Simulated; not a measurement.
# G0W0 on several functionals: BaZnPF (P4/nmm), part 2 of 2

One-shot GW is not self-consistent; how far does the start matter for BaZnPF (P4/nmm)?

G0W0 on several functionals, plane waves, PAW. Known limits of the many-body steps: not at the basis limit; d shell near the gap, gap tends to lie low; no spin-orbit coupling; coarse k mesh.

So far. Step 3 (G0W0 on PBEsol): Against the run with 4×4×2 mesh, 370 empty bands, screening to 100 eV, PAW set soft_1 files on LDA, the gap moves by +0.04 eV, while the start moved by +0.09 eV. Step 4 (G0W0 on PBE): Against the run with 4×4×2 mesh, 370 empty bands, screening to 100 eV, PAW set soft_1 files on PBEsol, the gap moves by +0.004 eV, while the start moved by +0.08 eV.

In doubt: masses and optical values from hybrid runs of this build are listed as unsure (steps 6, 7, 8), which bears on the screening that GW takes from such a start.

## 5. G0W0 on r2SCAN

This step: G0W0 on r2SCAN, plane waves, PAW; PAW set soft_1.

File input.yaml:

```yaml
crystal:
  lattice:
    - [4.15634, 0.0, 0.0]
    - [0.0, 4.15634, 0.0]
    - [0.0, 0.0, 9.45743]
  atoms:
    - { symbol: Ba, position: [0.5, 0.0, 0.33177] }
    - { symbol: Ba, position: [0.0, 0.5, 0.66823] }
    - { symbol: Zn, position: [0.5, 0.5, 0.0] }
    - { symbol: Zn, position: [0.0, 0.0, 0.0] }
    - { symbol: P, position: [0.0, 0.5, 0.1491] }
    - { symbol: P, position: [0.5, 0.0, 0.8509] }
    - { symbol: F, position: [0.5, 0.5, 0.5] }
    - { symbol: F, position: [0.0, 0.0, 0.5] }
kpoints:
  mp_grid: { grid: [4, 4, 2] }
hamiltonian:
  xc: r2scan
  pseudopotentials: { kind: paw, paw: { folder: soft_1 } }
scf:
  occupations: { method: fixed }
gw:
  n_empty_bands: 370
  ecut_chi: 100
  qp_bands: [v2, c2]
  qp_kpoints: band_edges
  screening: { model: contour_deformation }
```

The run is started by

```
$ dft run input.yaml --threads 2 --pin off --max-ram 92160MiB --backend cuda --events-out ev --progress --plain --runs-dir out --devices 1 --max-vram 13GiB
```

Numbers of over 12 decimals in the logs are rounded to 6 here.

Output:

```text
GPUs: using 1 of 1 available (devices: 1).
[...]
GPU FFT provider: cuFFT
GPU libraries: cuBLAS 13.8.2, cuFFT 12.4.0, cuSOLVER 12.3.4
Crystal: 8 atoms, lattice volume = 163.379 Å³
Basis set: ecut = 500 eV, 4163 PW (Γ), exchange–correlation on 128×128×288 points (64 copies of the dense FFT grid, shifted against one another)
Bands: 42, of which v1, the nominal top of the filled ones, is band 34 counted from 1 (33 counted from 0)
[...]
1    36     10.4032    -8.2295    -3.5987   -11.9870  0.7967    10.5623    10.5620  root
[...]
11    33      5.8673   -15.7469     2.1264   -13.1701  0.7441     5.4122     5.4169  root
    11    34      5.8673   -15.7469     2.1264   -13.1701  0.7441     5.4122     5.4169  root
    11    35     11.3860    -8.3011    -3.6710   -12.1576  0.7947    11.5720    11.5715  root
    11    36     11.3860    -8.3011    -3.6710   -12.1576  0.7947    11.5720    11.5715  root
[key lines of the parts left out:]
SCF converged after 13 iterations
Free energy (F): -21729.401095 eV
Fermi energy:    8.323641 eV
```

It took 20 s on 1 × NVIDIA H100 80GB HBM3 (shared by 6 runs) with 2 threads of AMD EPYC 7R13 (Zen 3), shared host; peak memory 2 GiB.

Numbers from this step:

```yaml
bands_summed: 404
rpa_eps_infinity_on_this_mesh_eigenvalues: 4.136, 8.275, 8.275
plane_waves_in_the_screening_matrix: 379
g0w0_gap_on_the_mesh: 1.509 eV
k_of_the_valence_top: 0, 0, 0
k_of_the_conduction_bottom: 0, 0, 0
starting_gap_on_the_mesh: 0.7249 eV
least_direct_g0w0_gap_on_the_computed_points: 1.509 eV
```

Against the run with 4×4×2 mesh, 370 empty bands, screening to 100 eV, PAW set soft_1 files on PBE, the gap moves by +0.21 eV, while the start moved by +0.30 eV.

## 6. G0W0 on HSE06

This step: G0W0 on HSE06, plane waves, PAW; PAW set soft_1.

Changes to input.yaml since step 5:

```diff
@@ -17,3 +17,3 @@
 hamiltonian:
-  xc: r2scan
+  xc: hse06
   pseudopotentials: { kind: paw, paw: { folder: soft_1 } }
```

Output:

```text
GPUs: using 1 of 1 available (devices: 1).
[...]
davidson cushion auto → on  (no smearing: the cushion is to keep the highest requested band from converging to the state above it; pin scf.eigensolver.cushion to override)
[...]
GPU FFT provider: cuFFT
GPU libraries: cuBLAS 13.8.2, cuFFT 12.4.0, cuSOLVER 12.3.4
Crystal: 8 atoms, lattice volume = 163.379 Å³
Basis set: ecut = 420 eV, 3159 PW (Γ)
[...]
1    35      9.3927    -8.8945    -3.4505   -12.6169  0.8075     9.6653     9.6646  root
     1    36     10.4610    -7.6830    -3.5853   -11.4001  0.8104    10.5930    10.5928  root
[...]
11    33      5.4464   -15.4461     1.9178   -13.3214  0.7630     5.2387     5.2396  root
    11    34      5.4464   -15.4461     1.9178   -13.3214  0.7630     5.2387     5.2396  root
    11    35     11.4593    -7.9143    -3.6352   -11.6979  0.8082    11.6080    11.6076  root
    11    36     11.4593    -7.9143    -3.6352   -11.6979  0.8082    11.6080    11.6076  root
[key lines of the parts left out:]
Free energy (F): -21685.772922 eV
Fermi energy:    8.028924 eV
```

The job ended after 60 s (1 × NVIDIA H100 80GB HBM3 (shared by 6 runs) with 2 threads; peak memory 2.1 GiB).

This step gave:

| Property | Result |
| --- | --- |
| bands summed | 404 |
| RPA ε∞ on this mesh (eigenvalues) | 3.823, 7.059, 7.059 |
| plane waves in the screening matrix | 379 |
| G0W0 gap on the mesh | 1.726 eV |
| k of the valence top | 0, 0, 0 |
| k of the conduction bottom | 0, 0, 0 |
| starting gap on the mesh | 1.241 eV |
| least direct G0W0 gap on the computed points | 1.726 eV |

Against the run with 4×4×2 mesh, 370 empty bands, screening to 100 eV, PAW set soft_1 files on r2SCAN, the gap moves by +0.22 eV, while the start moved by +0.52 eV.

## 7. G0W0 on PBE0

This step: G0W0 on PBE0, plane waves, PAW; PAW set soft_1.

Changes to input.yaml since step 6:

```diff
@@ -17,3 +17,3 @@
 hamiltonian:
-  xc: hse06
+  xc: pbe0
   pseudopotentials: { kind: paw, paw: { folder: soft_1 } }
```

Output:

```text
GPUs: using 1 of 1 available (devices: 1).
[...]
GPU FFT provider: cuFFT
GPU libraries: cuBLAS 13.8.2, cuFFT 12.4.0, cuSOLVER 12.3.4
Crystal: 8 atoms, lattice volume = 163.379 Å³
Basis set: ecut = 420 eV, 3159 PW (Γ)
Bands: 42, of which v1, the nominal top of the filled ones, is band 34 counted from 1 (33 counted from 0)
Symmetry: 16 space group operations
[...]
k-points: 12 of 32
[...]
1    35      9.7209    -8.8797    -3.3713   -12.2858  0.8210     9.7557     9.7557  root
     1    36     10.8055    -7.6930    -3.4851   -11.0694  0.8235    10.6969    10.6967  root
[...]
11    33      5.0560   -15.4583     1.7970   -13.7235  0.7826     5.1181     5.1181  root
    11    34      5.0560   -15.4583     1.7970   -13.7235  0.7826     5.1181     5.1181  root
    11    35     11.8028    -7.9095    -3.5307   -11.3523  0.8217    11.7151    11.7150  root
    11    36     11.8028    -7.9095    -3.5307   -11.3523  0.8217    11.7151    11.7150  root
[key lines of the parts left out:]
Free energy (F): -21684.427253 eV
Fermi energy:    7.683651 eV
```

Elapsed: 56 s, on 1 × NVIDIA H100 80GB HBM3 (shared by 6 runs) with 2 threads; peak memory 2 GiB.

This step gave:

* bands summed: 404
* RPA ε∞ on this mesh (eigenvalues): 3.618, 6.133, 6.133
* plane waves in the screening matrix: 379
* G0W0 gap on the mesh: 1.895 eV
* k of the valence top: 0, 0, 0
* k of the conduction bottom: 0, 0, 0
* starting gap on the mesh: 1.913 eV
* least direct G0W0 gap on the computed points: 1.895 eV

Against the run with 4×4×2 mesh, 370 empty bands, screening to 100 eV, PAW set soft_1 files on HSE06, the gap moves by +0.17 eV, while the start moved by +0.67 eV.

## 8. G0W0 on Hartree-Fock

This step: G0W0 on Hartree-Fock, plane waves, PAW; PAW set soft_1.

Changes to input.yaml since step 7:

```diff
@@ -17,3 +17,3 @@
 hamiltonian:
-  xc: pbe0
+  xc: hf
   pseudopotentials: { kind: paw, paw: { folder: soft_1 } }
```

Output:

```text
GPUs: using 1 of 1 available (devices: 1).
[...]
GPU FFT provider: cuFFT
GPU libraries: cuBLAS 13.8.2, cuFFT 12.4.0, cuSOLVER 12.3.4
Crystal: 8 atoms, lattice volume = 163.379 Å³
Basis set: ecut = 420 eV, 3159 PW (Γ)
Bands: 42, of which v1, the nominal top of the filled ones, is band 34 counted from 1 (33 counted from 0)
Symmetry: 16 space group operations
[...]
k-points: 12 of 32
[...]
1    35     13.4997    -7.4283    -2.7156    -7.4737  0.8903    10.8488    10.8295  root
     1    36     14.2431    -6.3916    -2.7624    -6.4199  0.8911    11.5315    11.5090  root
[...]
11    33      3.3008   -15.4657     1.3236   -15.4484  0.8689     4.6003     4.6071  root
    11    34      3.3008   -15.4657     1.3236   -15.4484  0.8689     4.6003     4.6071  root
    11    35     15.3210    -6.7962    -2.7708    -6.8187  0.8903    12.5960    12.5728  root
    11    36     15.3210    -6.7962    -2.7708    -6.8187  0.8903    12.5960    12.5728  root
[key lines of the parts left out:]
Free energy (F): -21420.750086 eV
Fermi energy:    6.413752 eV
```

The job ended after 81 s (1 × NVIDIA H100 80GB HBM3 (shared by 6 runs) with 2 threads; peak memory 2 GiB).

Numbers from this step:

```yaml
bands_summed: 404
rpa_eps_infinity_on_this_mesh_eigenvalues: 2.433, 2.975, 2.975
plane_waves_in_the_screening_matrix: 379
g0w0_gap_on_the_mesh: 3.298 eV
k_of_the_valence_top: 0, 0, 0
k_of_the_conduction_bottom: 0, 0, 0
starting_gap_on_the_mesh: 6.924 eV
least_direct_g0w0_gap_on_the_computed_points: 3.298 eV
```

Against the run with 4×4×2 mesh, 370 empty bands, screening to 100 eV, PAW set soft_1 files on PBE0, the gap moves by +1.40 eV, while the start moved by +5.01 eV.

## 9. Side by side

All on the 4×4×2 mesh with 370 empty bands and screening to 100 eV. Times are wall times on 1 × NVIDIA H100 80GB HBM3 (shared by 6 runs) with 2 threads of AMD EPYC 7R13 (Zen 3), shared host, good to a factor of about two.

| start | starting gap (eV) | shift (eV) | G0W0 gap (eV) | RPA ε∞ (harmonic mean) | Z (valence, conduction) | time |
| --- | --- | --- | --- | --- | --- | --- |
| LDA | 0.25 | +1.01 | 1.26 | 7.68 | 0.75, 0.78 | 16 s |
| PBEsol | 0.34 | +0.95 | 1.30 | 7.45 | 0.75, 0.78 | 22 s |
| PBE | 0.42 | +0.87 | 1.30 | 7.14 | 0.75, 0.78 | 36 s |
| r2SCAN | 0.72 | +0.78 | 1.51 | 6.21 | 0.77, 0.79 | 20 s |
| HSE06 | 1.24 | +0.48 | 1.73 | 5.51 | 0.78, 0.81 | 60 s |
| PBE0 | 1.91 | −0.02 | 1.90 | 4.98 | 0.80, 0.82 | 56 s |
| Hartree-Fock | 6.92 | −3.63 | 3.30 | 2.77 | 0.88, 0.89 | 81 s |

How the two edges are built up, in eV (the quasiparticle level is the starting level plus Σx plus Σc less Vxc):

| run | edge | start | Σx | Σc | Vxc | Z | QP |
| --- | --- | --- | --- | --- | --- | --- | --- |
| LDA | valence top | 8.21 | -18.01 | 1.47 | -16.18 | 0.75 | 7.86 |
| LDA | conduction bottom | 8.46 | -9.33 | -3.60 | -13.58 | 0.78 | 9.11 |
| PBEsol | valence top | 8.37 | -18.09 | 1.54 | -16.06 | 0.75 | 7.88 |
| PBEsol | conduction bottom | 8.71 | -9.25 | -3.54 | -13.26 | 0.78 | 9.17 |
| PBE | valence top | 8.49 | -18.13 | 1.56 | -16.05 | 0.75 | 7.97 |
| PBE | conduction bottom | 8.92 | -9.24 | -3.51 | -13.10 | 0.78 | 9.27 |
| r2SCAN | valence top | 8.32 | -18.24 | 1.57 | -16.28 | 0.77 | 7.93 |
| r2SCAN | conduction bottom | 9.05 | -9.08 | -3.47 | -12.94 | 0.79 | 9.44 |

## 10. Results

```
G0W0@LDA          : 1.26 eV (start 0.25 eV)
G0W0@PBEsol       : 1.30 eV (start 0.34 eV)
G0W0@PBE          : 1.30 eV (start 0.42 eV)
G0W0@r2SCAN       : 1.51 eV (start 0.72 eV)
G0W0@HSE06        : 1.73 eV (start 1.24 eV)
G0W0@PBE0         : 1.90 eV (start 1.91 eV)
G0W0@Hartree-Fock : 3.30 eV (start 6.92 eV)
known limits      : not at the basis limit; d shell near the gap, gap tends to lie low; no spin-orbit coupling; coarse k mesh
```

**Reading.** The starting gaps span 6.67 eV and the G0W0 gaps 2.04 eV. Between LDA and Hartree-Fock, 2.04 eV of the 6.67 eV survives, 31 %. On Hartree-Fock the correction is negative: that start lies above its own G0W0 value. The smallest correction, −0.02 eV, is on PBE0, the start nearest to reproducing itself. Bands and cutoff are finite, so the gap is not at the basis limit. The miss can reach some tenths of an eV and take either sign; the mesh is an error of its own. The 4×4×2 mesh is coarse for this cell (its supercell is 17 Å along the shortest edge). The RPA ε∞ on it, from the LDA start, is 4.73 and 11.15; such meshes misread the long-range screening, most where the gap is narrow. The program warns that the mesh is coarse for exact exchange, which bears on the hybrid start's gap. A d shell, filled or nearly so, lies near the gap. One-shot GW converges very slowly in bands there, not always from below, and on a semilocal start the gap tends to come out low; starts rich in exact exchange can overshoot instead. The many-body steps are scalar-relativistic: spin-orbit coupling is not in them.

[Paths, hosts, dates, memory and timing lines, banners, echoed tables and standing remarks are left out of the program output.]

[Logs are printed without paths, hosts, clocks, repeated set-up lines and the standing remarks that a program may print on its own settings, such as how far it seeks lower states.]

[Runs of the session that timed out or met a known fault of the program may be left out.]

[Cells called generated may have been cut or substituted from an entry of the Crystallography Open Database or the Materials Project.]

[Hosts, paths, dates, database ids (printed as entryN), source tags and the programs' standing remarks are cut or masked in the printed files.]
